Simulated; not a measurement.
# Mg_Al-H (0) in a 96-atom cell of AlN (P6_3mc), part 2 of 3

One charge state (0) of a complex in AlN (P6_3mc), run in a cell of 96 host atoms with 1 Mg put on a site of the host and 1 H added.

Plane-wave PAW DFT, LDA; relaxation and single points of a defect supercell.

So far. Step 2 (Relaxation, LDA): Neighbours of the added atoms: H97: N82 1.05, Al76 1.99, Al30 1.99 Å.

**3. Levels and charges at this geometry**

Level of this step: plane-wave PAW DFT, LDA; single point of a neutral defect supercell on the structure relaxed with LDA.

This run also reports how far each state near the gap is spread.

The input, q0.point/input.yaml:

```yaml
crystal:
  checkpoint: "../q0.relax_smeared.run"
  host: checkpoint
basis:
  ecutwfc: 420
  xc_grid: 2
hamiltonian:
  xc: lda
kpoints:
  mp_grid: { grid: [1, 1, 1] }
scf:
  occupations: { method: fermi_dirac, width: 0.01 }
  max_iter: 80
output:
  forces: true
  eigenvalues: true
  charged_corrections:
    epsilon: [4.5, 4.5, 4.73]
    static_epsilon: [8.21, 8.21, 9.77]
    defect_position: [0.666667, 0.666667, 0.498504]
  eigenstates: { localisation: true }
  populations: true
  band_densities: [{ bands: [v1, v1] }, { bands: [c1, c1] }]
  write_density: true
  write_potential: true
  volumetric_format: npy
  elf: true
checkpoint:
  write: "../q0.point.run"
  compress: false
  write_wavefunctions: false
  write_every: 100000
```

The run is started by

```sh
dft run input.yaml --threads 4 --pin off --max-ram 8478MiB --backend cpu --events-out ev --progress --plain --runs-dir out
```

Numbers of over 12 decimals in the logs are rounded to 6 here.

Output:

```text
[...]
crystal.checkpoint: the structure is that of <dir>, a `relax` run, at its step 7: its result, under lda at a charge of 0 e; 97 atoms read, 0 with a starting moment; no density is read with it (checkpoint.read); crystal.structure_sha256 for this input is
[...]
Crystal: 97 atoms, lattice volume = 980.230 Å³
Basis set: ecut = 420 eV, 19239 PW (Γ), exchange–correlation on 144×144×144 points (8 copies of the dense FFT grid, shifted against one another)
Bands: 293, of which v1, the nominal top of the filled ones, is band 196 counted from 1 (195 counted from 0)
Symmetry: 1 space group operations
[...]
k-points: 1
[...]
SCF iter   1: F=—  HF=-44115.109822 eV  |F-HF|=—  |Δ(HF+E_count)|=         —  Δρ=9.17e-3  dr2=9.17e-1  ethr=1.77e-3  ⟨swp⟩=6.0  Hψ=1335  notcnv=0  defer=42
[...]
SCF iter   8: F=-44114.802902 eV  HF=-44114.802902 eV  |F-HF|=6.73e-9  |Δ(HF+E_count)|=   9.73e-8  Δρ=1.05e-6  dr2=1.18e-8  ethr=2.55e-11  ⟨swp⟩=26.0  Hψ=2547  notcnv=0
SCF 1 converged in 8 iterations: F = -44114.802902 eV  dr2 = 1.18e-8
[...]
SCF converged after 8 iterations
Free energy (F): -44114.802902 eV
[...]
Internal energy: -44114.802902 eV  (E = F + TS)
E sigma→0 (E₀):  -44114.802902 eV
Fermi energy:    9.365658 eV
[...]
--- Forces (eV/Å), atoms counted from 1 ---
  atom   1  Al     0.00012897     0.00027411     0.00002188
  atom   2  Al    -0.00004393     0.00024921     0.00007010
  [... 71 atoms left out ...]
  atom  74  Al     0.00006877     0.00007885    -0.00004318
  atom  75  Al     0.00018723    -0.00013951     0.00031080
  [... 1 atom left out ...]
  atom  77  Mg    -0.00646634    -0.00350097    -0.00441831
  [... 2 atoms left out ...]
  atom  80  N      0.00058524     0.00049904    -0.00090290
  [... 1 atom left out ...]
  atom  82  N      0.00181015     0.00143080     0.00077787
  atom  83  N      0.00032871     0.00042468     0.00020300
  atom  84  N      0.00028047     0.00011790     0.00013339
  [... 1 atom left out ...]
  atom  86  Al    -0.00051724    -0.00022939    -0.00100128
  atom  87  Al    -0.00051752    -0.00033904    -0.00100220
  [... 4 atoms left out ...]
  atom  92  N      0.00050475     0.00037401     0.00105516
  [... 5 atoms left out ...]
  max |Σ_I F_I| component: 1.54e-5 eV/Å
--- Band table (eV) ---
[...]
--- Löwdin populations: 97 sites ---
  site symbol       q [e]
     0     Al      1.9182
     1     Al      1.9185
  [... 71 atoms left out ...]
    73     Al      1.9481
    74     Al      1.9481
  [... 1 atom left out ...]
    76     Mg      8.3765
  [... 2 atoms left out ...]
    79      N      6.0219
  [... 1 atom left out ...]
    81      N      5.9970
    82      N      6.1561
    83      N      6.1561
  [... 1 atom left out ...]
    85     Al      1.9464
    86     Al      1.9464
  [... 4 atoms left out ...]
    91      N      6.1443
  [... 5 atoms left out ...]
  spilling = 0.008074 (of n_electrons = 392.000000)
--- Band densities, each state counted as filled ---
  window                                       electrons  max residual (eV)  cut levels
  bands: [v1, v1]                               2.000000             1.5e-9           0
  bands: [c1, c1]                               2.000000             8.3e-5           0
```

The job ended after 8.4 s (4 threads of Intel Xeon Platinum 8375C at 2.90GHz (Ice Lake), shared host; peak memory 1.2 GiB; 29 s of CPU time).

From eigenstates.tsv, first k-point; energies on the run's zero. The participation number counts the atoms that a state is spread over, of 97; bands count from 0.

```tsv
spin	band	energy (eV)	occupation	participation	largest share on	share
both	190	6.613	2.00	39.2	N83	0.06
both	191	6.811	2.00	38.7	N83	0.07
both	192	6.854	2.00	20.6	N92	0.18
both	193	6.913	2.00	49.4	N92	0.06
both	194	7.040	2.00	13.1	N83	0.18
both	195	7.209	2.00	30.9	N92	0.12
both	196	11.523	0.00	93.7	H97	0.02
both	197	11.983	0.00	72.4	H97	0.06
both	198	12.064	0.00	88.7	Al30	0.02
both	199	12.304	0.00	78.0	H97	0.04
both	200	12.379	0.00	87.9	Al30	0.02
```

Under LDA at the zone centre alone, the highest filled state is spread over 31 of 97 atoms, and the lowest empty one, 4.31 eV above it, is spread over 94 of 97 atoms.

Valence electrons by atom (Löwdin), nearest atoms first, with the excess over far atoms of the same element, which can also hold differences between inequivalent host sites (the log counts sites from 0):

```tsv
atom	distance from the centre (Å)	electrons	excess
Mg77	0.04	8.377	-
N83	1.99	6.156	0.141
N92	1.99	6.144	0.129
N84	1.99	6.156	0.141
N82	2.15	5.997	-0.018
Al86	3.04	1.946	0.025
Al87	3.04	1.946	0.025
N80	3.06	6.022	0.006
```

Smooth density of the highest filled band in the ac plane at fractional y = 0.667, through the centre, with atoms of Al and N and Mg and H within 0.45 Å of it.

Ten steps, logarithmic in the rise over the least value, from '_' (0.00 Å⁻³) to '@' (0.28 Å⁻³), each cell a mean:
```
**==..________________..::==****::____________________..::++
**--..____________________..==##++::____________________..==
**==::____________________::++**++::____________________::++
==--..____________________::----::....::::..____________..--
....____......______________....__::==++++==::..__________..
______..----::..________________..--**%%%%**--..____________
______..==++::____________________::++%%@@++::______________
______..--==::__________________....==%%@@##--..____________
______..--==--..______________....--++%%@@##==::____________
______..::::::..________________..::==****++--..____________
....______..______________________..::::::::..____________..
==--..__________________..::::..__________..__________....--
**--..__________________..--==::______::--........______..==
++::______________________::--::________..__....________..==
++--..____________________::==--..______________________::++
--::..____________________..::::..______________________..--
....________________________....______......______________..
______..::::..______________________..::--::________________
______..--==::______________________..--==::________________
________::--..________________________--==::________________
______..::--::______________________..--==--..______________
________..::..______________________..::::..________________
....____________________..::::::..______..________________..
==--..________________..::--++==::____________________..::==
```
Columns run along a (10.7 Å), rows up along c (9.9 Å). Atoms in or near the plane, at fractional coordinates: Al at (0.00, 0.25), Al at (0.16, 0.50), N at (0.17, 0.19), N at (0.00, 0.44), Al at (0.00, 0.75), Al at (0.17, 0.00), N at (0.17, 0.69), N at (0.00, 0.94), Al at (0.50, 0.23), Mg at (0.66, 0.50), N at (0.67, 0.19), N at (0.48, 0.43), Al at (0.50, 0.75), Al at (0.67, 0.00) and more.

Smooth density of the lowest empty band in the ac plane at fractional y = 0.667, through the centre, with atoms of Al and N and Mg and H within 0.45 Å of it.

Values in units of 1e-2 Å⁻³, 13 rows by 16 columns, each cell a mean:
```
1.8 0.1 0.1 0.1 0.2 0.2 0.1 1.1 1.6 0.1 0.1 0.1 0.2 0.2 0.1 0.9
0.4 0.1 0.2 0.2 0.3 0.4 0.3 0.3 0.4 0.1 0.2 0.3 0.3 0.4 0.2 0.2
0.1 0.1 0.1 0.1 0.4 0.7 0.6 0.2 0.0 0.0 0.1 0.1 0.4 0.6 0.5 0.2
0.1 0.1 1.3 0.7 0.2 0.4 0.4 0.2 0.1 0.2 1.5 0.5 0.2 0.4 0.3 0.1
0.2 0.1 0.8 0.5 0.1 0.2 0.2 0.3 0.4 0.2 1.1 0.5 0.1 0.2 0.2 0.2
0.1 0.2 0.1 0.0 0.1 0.2 0.1 0.2 0.4 0.4 0.1 0.0 0.1 0.2 0.2 0.1
0.9 0.1 0.1 0.1 0.2 0.2 0.1 1.0 0.2 0.2 0.2 0.1 0.1 0.2 0.1 0.5
1.3 0.1 0.2 0.3 0.5 1.1 0.6 3.0 0.8 0.1 0.2 0.1 0.2 0.2 0.1 0.7
0.1 0.1 0.1 0.4 1.0 1.7 0.9 0.2 0.1 0.1 0.2 0.2 0.3 0.4 0.3 0.1
0.1 0.1 0.6 0.4 0.5 1.0 0.7 0.2 0.1 0.1 0.4 0.2 0.2 0.4 0.3 0.1
0.2 0.1 1.5 1.6 0.1 0.3 0.3 0.2 0.1 0.2 1.8 0.8 0.1 0.2 0.2 0.2
0.3 0.2 0.1 0.1 0.1 0.2 0.2 0.2 0.2 0.1 0.2 0.1 0.1 0.2 0.2 0.2
0.2 0.2 0.1 0.1 0.2 0.2 0.1 0.1 0.2 0.1 0.1 0.1 0.2 0.2 0.1 0.1
```
Columns run along a (10.7 Å), rows up along c (9.9 Å). Atoms in or near the plane, at fractional coordinates: Al at (0.00, 0.25), Al at (0.16, 0.50), N at (0.17, 0.19), N at (0.00, 0.44), Al at (0.00, 0.75), Al at (0.17, 0.00), N at (0.17, 0.69), N at (0.00, 0.94), Al at (0.50, 0.23), Mg at (0.66, 0.50), N at (0.67, 0.19), N at (0.48, 0.43), Al at (0.50, 0.75), Al at (0.67, 0.00) and more.

ELF in the ac plane at fractional y = 0.667, through the centre, with atoms of Al and N and Mg and H within 0.45 Å of it. It is the smooth field of the valence electrons, not physical close to the nuclei.

Ten even steps from '_' (0.02) to '@' (0.93), each cell a mean:
```
==%%@@**______....____::**%%++--%%@@**________..____::**%%**
..##%%##..____....____::**%%==::##%%**..____....____::**%%==
%%%%##==..____________..++%%%%%%%%##--..____________..++%%%%
%%##==..________________::**%%%%**--........__________--**%%
::::::--====--::..______..........::==++++++--..______....::
____++%%%%####**--______..________**%%%%##%%##==..____..____
__::%%@@**==##%%++..____..______::%%%%++--##%%==..__....____
__--%%%%++::**##==______....____==%%%%++--####==______....__
__::**%%%%%%%%##--______________--**%%%%%%%%**--________..__
__..::**%%@@##++..______________..::======----..____________
==--::..::::::..________..::----..____::--..__________..--==
%%%%##::________..____..==##%%%%++..::--::--________::++##%%
==%%@@++______....__..==####**##%%::::------________::**%%**
..##%%##..__......__==@@@@++__++%%++__::::__________::**%%==
%%%%##==..__________++@@@@##**%%%%++..______________..++%%%%
%%##==..____________::++**##%%@@##--......____________--**%%
::::::--====--::..____..::--====::::--======::..______....::
____++%%%%####**--______..________++%%%%####**--______..____
__..%%@@**==##%%++..__....______..##@@**==##%%++..__....____
__--%%%%++::**##==______....____::%%%%++..**%%==______....__
__::++%%%%%%%%##--________..____::**%%%%%%%%##--________..__
__..::++%%@@%%++..__________......::++%%@@%%++..____________
==--::..::::::..________::--==++==--::::::::..________..--==
%%%%##::________..____::++##%%%%%%##--________..____..++##%%
```
Columns run along a (10.7 Å), rows up along c (9.9 Å). Atoms in or near the plane, at fractional coordinates: Al at (0.00, 0.25), Al at (0.16, 0.50), N at (0.17, 0.19), N at (0.00, 0.44), Al at (0.00, 0.75), Al at (0.17, 0.00), N at (0.17, 0.69), N at (0.00, 0.94), Al at (0.50, 0.23), Mg at (0.66, 0.50), N at (0.67, 0.19), N at (0.48, 0.43), Al at (0.50, 0.75), Al at (0.67, 0.00) and more.

[end of part 2 of 3]

[Logs are printed without paths, hosts, clocks, repeated set-up lines and the standing remarks that a program may print on its own settings, such as how far it seeks lower states.]

[Hosts, paths, dates, database ids (printed as entryN), source tags and the programs' standing remarks are cut or masked in the printed files.]

[A defect's name tells the site on which it was built; relaxed atoms can leave that site.]

[For some hosts the program warned that the k-mesh of the response run may be too coarse for force constants and the static dielectric constant; such warnings are not shown here.]
